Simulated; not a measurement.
Entries from a set of simulations; values are calculated unless marked as measured. Some values are withheld and marked by numbers in brackets.

```
! title: Angle-resolved view of monolayer GeSe, strain +1 %
! method: DFT, PBEsol, plane-wave PAW, scalar-relativistic; PAW set soft_1
! program: unnamed code
! settings of one run: cutoff 420 eV, 8×6×1 k-mesh, Fermi-Dirac occupations, smearing width 0.02 eV, photon energies (21.2, 60, 1486.7, 8047.8) eV, gaussian fwhm 0.45 eV, lorentzian fwhm at zero 0.05 eV, lorentzian slope 0.05 eV per eV, sample temperature 20 K, light linear, analyser angle 10 deg from the beam (unpolarised) or the polarisation (linear), emission gaussian fwhm 0.2 eV, emission angle 60 deg from the normal, DOS method Gaussian, spectral half width 0.05 eV, supercell matrix ([1, 0, 0], [0, 1, 0], [0, 0, 1]), primitive lattice ([3.8582, 0.0, 0.0], [0.0, 4.4238, 0.0], [0.0, 0.0, 17.78382]) Å, paw, PAW set soft 1
! cost: 2 runs, 21 s in all on 4 threads of Intel Xeon Platinum 8375C at 2.90GHz (Ice Lake), shared host (the runs of this entry)
! notes: The program’s warnings: xc potential rough in thin density. The affinity uses the Kohn–Sham gap, which is too small, so the true affinity is lower and the true ionisation potential usually higher.
! ionisation potential: [2]
! electron affinity (Kohn–Sham): [1]
CELL_PARAMETERS angstrom
3.85820 0.00000 0.00000
0.00000 4.42380 0.00000
0.00000 0.00000 17.78382
ATOMIC_POSITIONS crystal
Ge 0.25000 0.39802 0.56860
Se 0.75000 0.99898 0.57025
Se 0.25000 0.49898 0.42975
Ge 0.75000 0.89802 0.43140
```

Q: Give the missing entries.

[1] electron affinity (Kohn–Sham) (GeSe): 3.58 eV. The valence top of monolayer GeSe, strain +1 % lies 4.61 eV below the vacuum and the lowest empty level 3.58 eV.
[2] ionisation potential (GeSe): 4.61 eV. The valence top of monolayer GeSe, strain +1 % lies 4.61 eV below the vacuum and the lowest empty level 3.58 eV.

[Logs are printed without paths, hosts, clocks, repeated set-up lines and the standing remarks that a program may print on its own settings, such as how far it seeks lower states.]

[Hosts, paths, dates, database ids (printed as entryN), source tags and the programs' standing remarks are cut or masked in the printed files.]

[Maps of the electrostatic potential energy from the program leave out the sawtooth potential of an applied field or a dipole correction, so their vacuum need not be flat; work functions include it.]
